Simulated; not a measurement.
# Is HgSe (F-43m) stable when the ions move?

Wanted: self-consistent phonon frequencies, thermal pressure and a stability verdict for HgSe.

Method: DFT PBEsol, scalar-relativistic, plane waves, PAW; PAW set soft_1.

Report form: the programs' logs are mostly left out.

## Step 1: Starting point

It takes space group F-43m (No. 216, cubic). Conventional cell: a = 6.078 Å, b = 6.078 Å, c = 6.078 Å, α = 90.00°, β = 90.00°, γ = 90.00°. Nearest to Hg lie 4 Se at 2.63 Å. Nearest to Se lie 4 Hg at 2.63 Å. Farther neighbours and most contacts between anions are not listed.

## Step 2: Probe on a coarse mesh

A cheap single point shows whether the cell is a metal or an insulator and how far it is from rest; that sets the k-mesh and the occupations of what follows.

Input file input.yaml:

```yaml
crystal:
  lattice:
    - [0.0, 3.039, 3.039]
    - [3.039, 0.0, 3.039]
    - [3.039, 3.039, 0.0]
  atoms:
    - { symbol: Hg, position: [0.0, 0.0, 0.0] }
    - { symbol: Se, position: [0.25, 0.25, 0.25] }
kpoints:
  mp_grid: { grid: [6, 6, 6] }
hamiltonian:
  xc: pbesol
  pseudopotentials: { kind: paw, paw: { folder: soft_1 }, xc_functional: pbe }
scf:
  occupations: { method: gaussian, width: 0.1 }
  lower_state_search: "off"
output:
  forces: true
  stress: true
  eigenvalues: true
```

Command:

```
$ dft run input.yaml --threads 8 --pin off --max-ram 16384MiB --backend cpu --events-out ev --progress --plain --runs-dir out
```

The job ended after 3.6 s (8 threads of Arm Neoverse V1, shared host; peak memory 0.4 GiB; 3 s of CPU time).

Numbers from this step:

```
pressure          : 1.543 GPa
volume per atom   : 28.07 Å³/atom
gap on the k-mesh : 0 eV
```

The start is under 1.5 GPa at this level and looks like a metal on this mesh.

## Step 3: Finding the static equilibrium

Phonons are second derivatives about a minimum, so cell and atoms are relaxed first, inside the symmetry of the start.

input.yaml, as its differences from that of step 2:

```diff
@@ -9,3 +9,3 @@
 kpoints:
-  mp_grid: { grid: [6, 6, 6] }
+  mp_grid: { grid: [12, 12, 12] }
 hamiltonian:
@@ -20 +20,6 @@
   eigenvalues: true
+relax:
+  adjacent_minimum: "off"
+  f_tol: 0.005
+  max_steps: 80
+  cell: { stress_tol: 0.05 }
```

The job ended after 5.7 s (8 threads; peak memory 0.53 GiB).

Step by step:

```tsv
step	energy less that of the first step (eV)	largest force component (eV/Å)	pressure (GPa)	volume (Å³)
1	0.0000	0.0000	1.49	56.13
2	-0.0059	0.0000	-0.44	58.18
3	-0.0066	0.0000	-0.02	57.69
4*	-0.0069	0.0000	-0.03	57.69
```

Relaxation steps marked * repeat the geometry before them on a plane-wave basis chosen anew for their cell, so energy and pressure can jump there.

Forces are held to the 24 operations that the run works with; a distortion that breaks them can't arise in this run.

```tsv
conventional cell, symmetrised	before	after	change
a (Å)	6.078	6.134	+0.9 %
b (Å)	6.078	6.134	+0.9 %
c (Å)	6.078	6.134	+0.9 %
volume (Å³/atom)	28.07	28.85	+2.8 %
```

The relaxed structure:

```xyz
2
Lattice="0.0000 3.0669 3.0669 3.0669 0.0000 3.0669 3.0669 3.0669 0.0000" Properties=species:S:1:pos:R:3 pbc="T T T"
Hg    0.0000    0.0000    0.0000
Se    1.5335    1.5335    1.5335
```

This step gave:

```yaml
pressure: -0.02710 GPa
volume_per_atom: 28.85 Å³/atom
```

The relaxation ends with a pressure of -0.03 GPa.

## Step 4: Tight relaxation

The relaxation is repeated with tighter thresholds on force and stress, since phonons are sensitive to what is left; a change of mesh or smearing in the input moves the cell too.

input.yaml, the sections that differ from step 3:

```yaml
crystal:
  lattice:
    - [0.0, 3.0669128388, 3.0669128388]
    - [3.0669128388, 0.0, 3.0669128388]
    - [3.0669128388, 3.0669128388, 0.0]
  atoms:
    - { symbol: Hg, position: [0.0, 0.0, 0.0] }
    - { symbol: Se, position: [0.25, 0.25, 0.25] }
scf:
  occupations: { method: methfessel_paxton, width: 0.2 }
  lower_state_search: "off"
relax:
  adjacent_minimum: "off"
  f_tol: 0.001
  max_steps: 60
  cell: { stress_tol: 0.01 }
# kpoints, hamiltonian, output: as in step 3
```

It took 5.3 s on 8 threads; peak memory 0.52 GiB; 37 s of CPU time.

Little changed from the start: no atom moved by 0.005 Å and no cell edge by 0.1 %.

Numbers from this step:

| Quantity | Value |
| --- | --- |
| pressure | -1.51e-7 GPa |
| volume per atom | 28.83 Å³/atom |

The residual pressure is -1.5e-7 GPa, small enough for phonons.

## Step 5: An input with a fault

This input was changed on purpose, to see how the program answers.

Input file input.yaml:

```yaml
crystal:
  lattice:
    - [0.0, 3.0663156555, 3.0663156555]
    - [3.0663156555, 0.0, 3.0663156555]
    - [3.0663156555, 3.0663156555, 0.0]
  atoms:
    - { symbol: Hg, position: [0.0, 0.0, 0.0] }
    - { symbol: Se, position: [0.25, 0.25, 0.25] }
kpoints:
  mp_grid: { grid: [7, 7, 7] }
hamiltonian:
  xc: pbesol
  pseudopotentials: { kind: paw, paw: { folder: soft_1 }, xc_functional: pbe }
scf:
  occupations: { method: methfessel_paxton, width: 0.2 }
  lower_state_search: "off"
  max_iter: 100
output:
  eigenvalues: true
phonons:
  supercell: [7, 7, 7]
  self_consistent: { temperatures: [300] }
```

Run time: 0.13 s. Hardware: 8 threads; peak memory 0.11 GiB.

The program refused the input before any cycle.

The program's message: “Error: invalid value for `phonons.supercell`: the supercell has 686 atoms, and phonons.self_consistent takes at most 256; repeat the cell less often, or remove the block”

The fault put into the input: a supercell of over 256 atoms.

## Step 6: Outcome

| Quantity | Value |
| --- | --- |
| phonons at temperature | not obtained |

The sampling at temperature was not started, because a trial frame showed that it would not fit the time allowed; the session ends with the prepared cell.

[Logs are printed without paths, hosts, clocks, repeated set-up lines and the standing remarks that a program may print on its own settings, such as how far it seeks lower states.]

[Hosts, paths, dates, database ids (printed as entryN), source tags and the programs' standing remarks are cut or masked in the printed files.]

[A step with changed settings may run another functional than the one named; its input shows which.]
